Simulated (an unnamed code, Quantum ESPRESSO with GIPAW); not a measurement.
# HfO2: telling polymorphs apart by 17O NMR

All values are calculated: GIPAW with PBEsol, plane-wave PAW files from pslibrary 1.0.0 recipes, without spin-orbit coupling and without the macroscopic shape term, which differs by a few ppm between crystals (Quantum ESPRESSO with GIPAW, a patched development version); field gradients by the unnamed code, PAW set soft_1.

Some cells are computed entries of the Materials Project and may be hypothetical forms.

3 structures of HfO2 from crystal databases, some of which may be hypothetical or stable only far from ambient conditions:

```csv
form,space group,atoms in the primitive cell,its edges (Å),geometry,O sites
A,Fm-3m,3,"3.52, 3.52, 3.52",atoms and cell relaxed,bound to Hf4 (2 atoms)
B,Pca2_1,12,"5.22, 5.00, 5.03",atoms relaxed,bound to Hf4 (4 atoms); bound to Hf3 (4 atoms)
C,P4_2/mnm,6,"4.81, 4.81, 3.21",atoms relaxed,bound to Hf3 (4 atoms)
```

One of them gives these 17O lines:

```csv
σ_iso (ppm),relative area,span (ppm),|C_Q| (MHz),η_Q
-112.2,1,220.1,0.97,0.39
```

Simulated spectrum: 17O fast MAS, 9.4 T (54.3 MHz), central transition to second order, lines broadened by 1.5 ppm; the axis counts ppm from the isotropic position of the most shielded site, as −Δσ; rigid lattice, with dipolar and J couplings and satellite transitions left out.

offset (ppm), intensity and a bar:
```
      5.9       0.00 
      5.4       0.00 
      4.9       0.00 
      4.4       0.01 
      3.9       0.01 
      3.3       0.01 
      2.8       0.01 
      2.3       0.02 
      1.8       0.02 #
      1.3       0.03 #
      0.8       0.07 ##
      0.3       0.19 ######
     -0.3       0.45 #############
     -0.8       0.76 #######################
     -1.3       0.95 ############################
     -1.8       1.00 ##############################
     -1.8       1.00 ##############################
     -2.3       0.95 #############################
     -2.8       0.82 #########################
     -3.3       0.57 #################
     -3.9       0.33 ##########
     -4.4       0.19 ######
     -4.9       0.10 ###
     -5.4       0.05 #
     -5.9       0.02 #
     -6.4       0.02 
     -7.0       0.01 
     -7.5       0.01 
     -8.0       0.01 
     -8.5       0.01 
     -9.0       0.00 
     -9.5       0.00 
    -10.0       0.00 
    -10.6       0.00 
    -11.1       0.00
```

Most prominent maxima (ppm: height): -1.8: 1.00.

**Question.** Which form is it?

Form C (P4_2/mnm). The calculated lines of all forms:

```csv
form,σ_iso (ppm),relative area,span (ppm),|C_Q| (MHz),η_Q
A,-131.5,1,0.0,0.00,0.00
B,-71.2,1,94.7,1.34,0.19
B,-118.3,1,166.0,1.61,0.63
C,-112.2,1,220.1,0.97,0.39
```

What tells it apart: from A, the quadrupolar coupling (0.97 against 0.00 MHz, means over sites by area); from B, the number of sites (1 against 2).

Wall times in the study that this comes from, which may hold more runs than are used here (PBEsol, HfO2), on shared hosts:

| program | run | atoms | k-mesh | cutoff | hardware | wall time |
| --- | --- | --- | --- | --- | --- | --- |
| unnamed code | SCF and fields at the nuclei | 6 | 4×4×6 | 420 eV | 4 threads of Arm Neoverse V2 | 2 s |
| unnamed code | SCF and fields at the nuclei | 12 | 4×4×4 | 420 eV | 4 threads of Arm Neoverse V2 | 11 s |
| unnamed code | SCF and fields at the nuclei | 3 | 6×6×6 | 420 eV | 4 threads of Arm Neoverse V1 | 1 s |

Each time is that of one step. Some steps read the files of earlier runs, which need not all be listed here.

[Logs are printed without paths, hosts, clocks, repeated set-up lines and the standing remarks that a program may print on its own settings, such as how far it seeks lower states.]

[Hosts, paths, dates, database ids (printed as entryN), source tags and the programs' standing remarks are cut or masked in the printed files.]

[This study's Quantum ESPRESSO runs used a patched development version (8.0dev).]
